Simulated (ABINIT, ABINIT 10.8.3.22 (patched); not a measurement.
# LiF (P6_3mc): changed settings of a GW run in ABINIT

A base run on LiF (P6_3mc), then changed inputs.

Program: ABINIT 10.8.3.22 (patched build). Level of theory: LDA and many-body steps on it, plane waves. Results are calculated unless marked as measured.

### Step 1. Starting point

It takes space group P6_3mc (No. 186, hexagonal). The conventional cell has a = 3.061 Å, b = 3.061 Å, c = 4.807 Å, α = 90.00°, β = 90.00°, γ = 120.00°. Nearest to Li lie 4 F at 1.85 to 1.86 Å. F has 4 Li at 1.85 to 1.86 Å nearest. Farther neighbours and most contacts between anions are not listed.

The cell and positions are those that the Materials Project relaxed with its own functionals (PBE, PBE+U or r2SCAN), kept fixed. This is not the form that LiF usually takes at ambient conditions.

### Step 2. Screening, 3×3×2 mesh, 39 bands, screening to 122.5 eV

This step: ABINIT 10.8.3.22 (patched build); RPA screening on LDA, plane waves, norm-conserving pseudopotentials.

The RPA dielectric matrix is built and inverted for each q.

File run.abi:

```
acell 3*1.0 Angstrom
rprim 
  3.060939817494 -0.000000000024 0.000000000000
  -1.530469908727 2.650851641417 0.000000000000
  0.000000000000 0.000000000000 4.807324570000
ntypat 2
znucl 3 9
natom 4
typat 1 1 2 2
xred 
  0.333333333333 0.666666666667 0.381154260000
  0.666666666667 0.333333333333 0.881154260000
  0.333333333333 0.666666666667 0.993843740000
  0.666666666667 0.333333333333 0.493843740000
pp_dirpath "pseudos"
pseudos "Li.upf, F.upf"
ecut 36
ngkpt 3 3 2
nshiftk 1
shiftk 0 0 0
kptopt 1
chksymbreak 0
istwfk *1
occopt 1
irdwfk 1
optdriver 3
nband 39
ecuteps 4.5
inclvkb 2
awtr 1
symchi 1
indata_prefix "in"
outdata_prefix "out"
tmpdata_prefix "tmp"
```

Run with:

```console
$ abinit run.abi > log
```

The log of the run:

```text
.Version 10.8.3.22 of ABINIT. v10.8.2 released Aug 2026.

 Symmetries : space group P6_3 m c (#186); Bravais hP (primitive hexag.)
[... echo of the input left out ...]
== DATASET  1 ==================================================================
-   mpi_nproc: 1, omp_nthreads: -1 (-1 if OMP is not activated)

--- !DatasetInfo
iteration_state: {dtset: 1, }
dimensions: {natom: 4, nkpt: 6, mband: 39, nsppol: 1, nspinor: 1, nspden: 1, mpw: 2730, }
cutoff_energies: {ecut:  36.0, pawecutdg:  -1.0, }
electrons: {nelect:   2.00000000E+01, charge:   0.00000000E+00, occopt:   1.00000000E+00, tsmear:   1.00000000E-02, }

 SCREENING: Calculation of the susceptibility and dielectric matrices

 Based on a program developped by R.W. Godby, V. Olevano, G. Onida, and L. Reining.
 Incorporated in ABINIT by V. Olevano, G.-M. Rignanese, and M. Torrent.
.Using double precision arithmetic ; gwpc =  8

[... cell and pseudopotentials left out ...]
--------------------------------------------------------------------------------

 ==== K-mesh for the wavefunctions ====
 Number of points in the irreducible wedge :     6
[... list of points left out ...]
 Together with 12 symmetry operations and time-reversal symmetry
 yields    18 points in the full Brillouin Zone.

 ==== Q-mesh for the screening function ====
 Number of points in the irreducible wedge :     6
[... list of points left out ...]
 Together with 12 symmetry operations and time-reversal symmetry
 yields    18 points in the full Brillouin Zone.

 setmesh: FFT mesh size selected  =    20x   20x   36
          total number of points  =        14400

 vcoul_init : cutoff-mode = AUXILIARY_FUNCTION
 q-points for optical limit:   1
     1)      0.000010    0.000020    0.000030

- screening: taking advantage of time-reversal symmetry
- Maximum band index for partially occupied states nbvw = 10
- Remaining bands to be divided among processors   nbcw = 29
- Number of bands treated by each node ~29

 Number of electrons calculated from density =   20.0000; Expected =   20.0000
 average of density, n =  0.075978
 r_s =    1.4647
 omega_plasma =   26.5889 [eV]

 calculating chi0 at frequencies [eV] :
  1    0.000000E+00    0.000000E+00
  2    0.000000E+00    2.658891E+01

--------------------------------------------------------------------------------
  q-point number  1        q = ( 0.000000, 0.000000, 0.000000) [r.l.u.]
--------------------------------------------------------------------------------
[... chi0 elements left out ...]
 For q-point:  0.000010 0.000020 0.000030
  dielectric constant =   1.8611
  dielectric constant without local fields =   1.9441

  Average fulfillment of the sum rule on Im[epsilon] for q-point    1 :     35.89  [%]
[... wings left out ...]
  q-point number  2        q = ( 0.333333, 0.000000, 0.000000) [r.l.u.]
--------------------------------------------------------------------------------
[... chi0 elements left out ...]
  Average fulfillment of the sum rule on Im[epsilon] for q-point    2 :     43.68  [%]

 [... 4 further q-points ...]
```

Run time: 6.5 s. Hardware: 1 MPI rank of Arm Neoverse V1, shared host; peak memory 0.12 GiB.

This step gave:

```yaml
eps_infinity_with_local_fields_on_this_mesh_along_the_program_s_q_direction: 1.861
the_same_without_local_fields: 1.944
plasma_frequency: 26.59 eV
plane_waves_in_the_screening_matrix: 111
```

Local fields lower ε∞ by 4 %. On a Γ-centred mesh this coarse the value itself is usually too large, while a short band sum pulls it down.

### Step 3. Base

The self-energy is evaluated for the states that the input lists, and the levels follow from it, in one-shot runs by the linearised quasiparticle equation.

This step: G0W0 on LDA, plane waves, norm-conserving pseudopotentials.

Changes to run.abi since step 2:

```diff
@@ -25,8 +25,15 @@
 irdwfk 1
-optdriver 3
+optdriver 4
 nband 39
+gwcalctyp 0
+ecutsigx 36
+symsigma 1
+nkptgw 1
+kptgw 
+  0.0000000000 0.0000000000 0.0000000000
+bdgw 
+  8 12
 ecuteps 4.5
-inclvkb 2
-awtr 1
-symchi 1
+irdscr 1
+ppmodel 1
 indata_prefix "in"
```

Run with:

```console
$ abinit run.abi > log
```

The log of the run:

```text
.Version 10.8.3.22 of ABINIT. v10.8.2 released Aug 2026.

 Symmetries : space group P6_3 m c (#186); Bravais hP (primitive hexag.)
[... echo of the input left out ...]
== DATASET  1 ==================================================================
-   mpi_nproc: 1, omp_nthreads: -1 (-1 if OMP is not activated)

--- !DatasetInfo
iteration_state: {dtset: 1, }
dimensions: {natom: 4, nkpt: 6, mband: 39, nsppol: 1, nspinor: 1, nspden: 1, mpw: 2730, }
cutoff_energies: {ecut:  36.0, pawecutdg:  -1.0, }
electrons: {nelect:   2.00000000E+01, charge:   0.00000000E+00, occopt:   1.00000000E+00, tsmear:   1.00000000E-02, }

 SIGMA: Calculation of the GW corrections

 Based on a program developped by R.W. Godby, V. Olevano, G. Onida, and L. Reining.
 Incorporated in ABINIT by V. Olevano, G.-M. Rignanese, and M. Torrent.
.Using double precision arithmetic ; gwpc =  8

[... cell and pseudopotentials left out ...]
--------------------------------------------------------------------------------

 ==== K-mesh for the wavefunctions ====
 Number of points in the irreducible wedge :     6
[... list of points left out ...]
 Together with 12 symmetry operations and time-reversal symmetry
 yields    18 points in the full Brillouin Zone.

 ==== Q-mesh for screening function ====
 Number of points in the irreducible wedge :     6
[... list of points left out ...]
 Together with 12 symmetry operations and time-reversal symmetry
 yields    18 points in the full Brillouin Zone.

 vcoul_init : cutoff-mode = AUXILIARY_FUNCTION
 q-points for optical limit:   1
     1)      0.000010    0.000020    0.000030
 setmesh: FFT mesh size selected  =    27x   27x   50
          total number of points  =        36450

 Number of electrons calculated from density =   20.0000; Expected =   20.0000
 average of density, n =  0.075978
 r_s =    1.4647
 omega_plasma =   26.5889 [eV]

 === KS Band Gaps ===
  >>>> For spin  1
   Minimum direct gap =   7.6288 [eV], located at k-point      :   0.0000  0.0000  0.0000
   Fundamental gap    =   7.6288 [eV], Top of valence bands at :   0.0000  0.0000  0.0000
                                       Bottom of conduction at :   0.0000  0.0000  0.0000
 SIGMA fundamental parameters:
 PLASMON POLE MODEL  1
 number of plane-waves for SigmaX                 2719
 number of plane-waves for SigmaC and W            111
 number of plane-waves for wavefunctions          2719
 number of bands                                    39
 number of independent spin polarizations            1
 number of spinorial components                      1
 number of k-points in IBZ                           6
 number of q-points in IBZ                           6
 number of symmetry operations                      12
 number of k-points in BZ                           18
 number of q-points in BZ                           18
 number of frequencies for dSigma/dE                 9
 frequency step for dSigma/dE [eV]                0.25
 number of omega for Sigma on real axis              0
 max omega for Sigma on real axis  [eV]           0.00
 zcut for avoiding poles [eV]                     0.10

 EPSILON^-1 parameters (SCR file):
 dimension of the eps^-1 matrix on file            111
 dimension of the eps^-1 matrix used               111
 number of plane-waves for wavefunctions          2719
 number of bands                                    39
 number of q-points in IBZ                           6
 number of frequencies                               2
 number of real frequencies                          1
 number of imag frequencies                          1

 matrix elements of self-energy operator (all in [eV])

 Perturbative Calculation

--- !SelfEnergy_ee
iteration_state: {dtset: 1, }
kpoint     : [   0.000,    0.000,    0.000, ]
spin       : 1
KS_gap     :    7.629
QP_gap     :   12.203
Delta_QP_KS:    4.574
data: !SigmaeeData |
     Band     E0 <VxcDFT>   SigX SigC(E0)      Z dSigC/dE  Sig(E)    E-E0       E
        8  -2.904 -22.386 -30.091   4.753   0.827  -0.209 -24.828  -2.442  -5.345
        9  -2.904 -22.386 -30.091   4.753   0.827  -0.209 -24.828  -2.442  -5.345
       10  -2.751 -22.530 -30.170   4.776   0.826  -0.210 -24.897  -2.367  -5.118
       11   4.878  -9.847  -4.920  -2.475   0.900  -0.111  -7.641   2.207   7.084
       12   9.090 -12.247  -6.707  -2.326   0.885  -0.130  -9.403   2.844  11.934

== END DATASET(S) ==============================================================
================================================================================

 -outvars: echo values of variables after computation  --------
           etotal      0.0000000000E+00
            nband          39
             nkpt           6
          spgroup         186
 [... the other variables as echoed above ...]

 Calculation completed.
```

Elapsed: 2.6 s, on 1 MPI rank; peak memory 0.12 GiB.

Numbers from this step:

| Quantity | Value |
| --- | --- |
| G0W0 gap on the points computed | 12.20 eV |
| starting gap on the mesh | 7.629 eV |
| k of the valence top | 0, 0, 0 |
| k of the conduction bottom | 0, 0, 0 |
| Z at the valence top | 0.826 |
| Z at the conduction bottom | 0.9 |
| least direct G0W0 gap on the computed points | 12.20 eV |

The gap on the mesh goes from 7.63 eV to 12.20 eV, a correction of +4.57 eV.

### Step 4. Coulomb singularity

Changes to run.abi since step 3:

```diff
@@ -38,2 +38,3 @@
 ppmodel 1
+gw_icutcoul 0
 indata_prefix "in"
```

Run with:

```console
$ abinit run.abi > log
```

The log of the run:

```text
.Version 10.8.3.22 of ABINIT. v10.8.2 released Aug 2026.

 Symmetries : space group P6_3 m c (#186); Bravais hP (primitive hexag.)
[... echo of the input left out ...]
== DATASET  1 ==================================================================
-   mpi_nproc: 1, omp_nthreads: -1 (-1 if OMP is not activated)

--- !DatasetInfo
iteration_state: {dtset: 1, }
dimensions: {natom: 4, nkpt: 6, mband: 39, nsppol: 1, nspinor: 1, nspden: 1, mpw: 2730, }
cutoff_energies: {ecut:  36.0, pawecutdg:  -1.0, }
electrons: {nelect:   2.00000000E+01, charge:   0.00000000E+00, occopt:   1.00000000E+00, tsmear:   1.00000000E-02, }

 SIGMA: Calculation of the GW corrections

 Based on a program developped by R.W. Godby, V. Olevano, G. Onida, and L. Reining.
 Incorporated in ABINIT by V. Olevano, G.-M. Rignanese, and M. Torrent.
.Using double precision arithmetic ; gwpc =  8

[... cell and pseudopotentials left out ...]
--------------------------------------------------------------------------------

 ==== K-mesh for the wavefunctions ====
 Number of points in the irreducible wedge :     6
[... list of points left out ...]
 Together with 12 symmetry operations and time-reversal symmetry
 yields    18 points in the full Brillouin Zone.

 ==== Q-mesh for screening function ====
 Number of points in the irreducible wedge :     6
[... list of points left out ...]
 Together with 12 symmetry operations and time-reversal symmetry
 yields    18 points in the full Brillouin Zone.

 === Spherical cutoff ===

  Cutoff radius .........    10.4194 [Bohr]
  Volume of the sphere ..    4738.19 [Bohr^3]
 q-points for optical limit:   1
     1)      0.000010    0.000020    0.000030
 setmesh: FFT mesh size selected  =    27x   27x   50
          total number of points  =        36450

[...]
number of q-points in IBZ                           6
 number of symmetry operations                      12
 number of k-points in BZ                           18
 number of q-points in BZ                           18
 number of frequencies for dSigma/dE                 9
 frequency step for dSigma/dE [eV]                0.25
 number of omega for Sigma on real axis              0
 max omega for Sigma on real axis  [eV]           0.00
 zcut for avoiding poles [eV]                     0.10

 EPSILON^-1 parameters (SCR file):
 dimension of the eps^-1 matrix on file            111
 dimension of the eps^-1 matrix used               111
 number of plane-waves for wavefunctions          2719
 number of bands                                    39
 number of q-points in IBZ                           6
 number of frequencies                               2
 number of real frequencies                          1
 number of imag frequencies                          1

 matrix elements of self-energy operator (all in [eV])

 Perturbative Calculation

--- !SelfEnergy_ee
iteration_state: {dtset: 1, }
kpoint     : [   0.000,    0.000,    0.000, ]
spin       : 1
KS_gap     :    7.629
QP_gap     :   12.581
Delta_QP_KS:    4.952
data: !SigmaeeData |
     Band     E0 <VxcDFT>   SigX SigC(E0)      Z dSigC/dE  Sig(E)    E-E0       E
        8  -2.904 -22.386 -30.483   4.484   0.835  -0.197 -25.404  -3.018  -5.922
        9  -2.904 -22.386 -30.483   4.484   0.835  -0.197 -25.404  -3.018  -5.922
       10  -2.751 -22.530 -30.511   4.487   0.835  -0.197 -25.448  -2.918  -5.669
       11   4.878  -9.847  -4.978  -2.605   0.898  -0.114  -7.814   2.034   6.911
       12   9.090 -12.247  -6.721  -2.487   0.884  -0.131  -9.560   2.687  11.777

== END DATASET(S) ==============================================================
================================================================================

 -outvars: echo values of variables after computation  --------
           etotal      0.0000000000E+00
            nband          39
             nkpt           6
          spgroup         186
 [... the other variables as echoed above ...]

 Calculation completed.
```

Run time: 2.5 s. Hardware: 1 MPI rank; peak memory 0.12 GiB.

This step gave:

```yaml
g0w0_gap_on_the_points_computed: 12.58 eV
starting_gap_on_the_mesh: 7.629 eV
k_of_the_valence_top: 0, 0, 0
k_of_the_conduction_bottom: 0, 0, 0
z_at_the_valence_top: 0.835
z_at_the_conduction_bottom: 0.898
least_direct_g0w0_gap_on_the_computed_points: 12.58 eV
```

Against G0W0 in ABINIT (3×3×2 mesh, 39 bands, screening to 122.5 eV, Godby-Needs plasmon pole), the gap moves by +0.378 eV.

### Step 5. The runs together

Times are wall times on 1 MPI rank of Arm Neoverse V1, shared host, good to a factor of about two. A run's time includes the screening step that it read.

| run | mesh | bands | screening cutoff (eV) | DFT gap (eV) | gap on the mesh (eV) | direct (eV) | ε∞ used | time |
| --- | --- | --- | --- | --- | --- | --- | --- | --- |
| base | 3×3×2 | 39 | 122.5 | 7.629 | 12.202 | 12.202 | 1.86 | 9.1 s |
| Coulomb singularity | 3×3×2 | 39 | 122.5 | 7.629 | 12.580 | 12.580 | 1.86 | 9 s |

### Step 6. Summary of results

| Quantity | Value |
| --- | --- |
| base | 12.202 eV |
| Coulomb singularity | 12.580 eV |
| known limits | not at the basis limit; coarse k mesh |

What this shows: Coulomb singularity: +0.378 eV against base (keys changed: gw_icutcoul). Bands and cutoff are finite, so the gap is not at the basis limit. The miss can reach some tenths of an eV and take either sign; the mesh is an error of its own. In the G0W0 runs levels were corrected at 1 k point alone, so a gap called «on the mesh» is the least over those, and an edge elsewhere would be missed. The 3×3×2 mesh is coarse for this cell, which bears on the long-range parts of exchange and screening.

[Paths, hosts, dates, memory and timing lines, banners, echoed tables and standing remarks are left out of the program output.]

[Logs are printed without paths, hosts, clocks, repeated set-up lines and the standing remarks that a program may print on its own settings, such as how far it seeks lower states.]

[Runs of the session that timed out or met a known fault of the program may be left out.]

[Hosts, paths, dates, database ids (printed as entryN), source tags and the programs' standing remarks are cut or masked in the printed files.]

[G0W0 gaps are taken among the corrected bands and points alone; a level outside them can change the order at an edge.]

[Where the unnamed code stands beside ABINIT at settings called matched, ABINIT's density can come from a denser mesh and the files from another edition; pairs whose starting gaps differed by over 0.03 eV were left out, so agreement reads better than it is.]
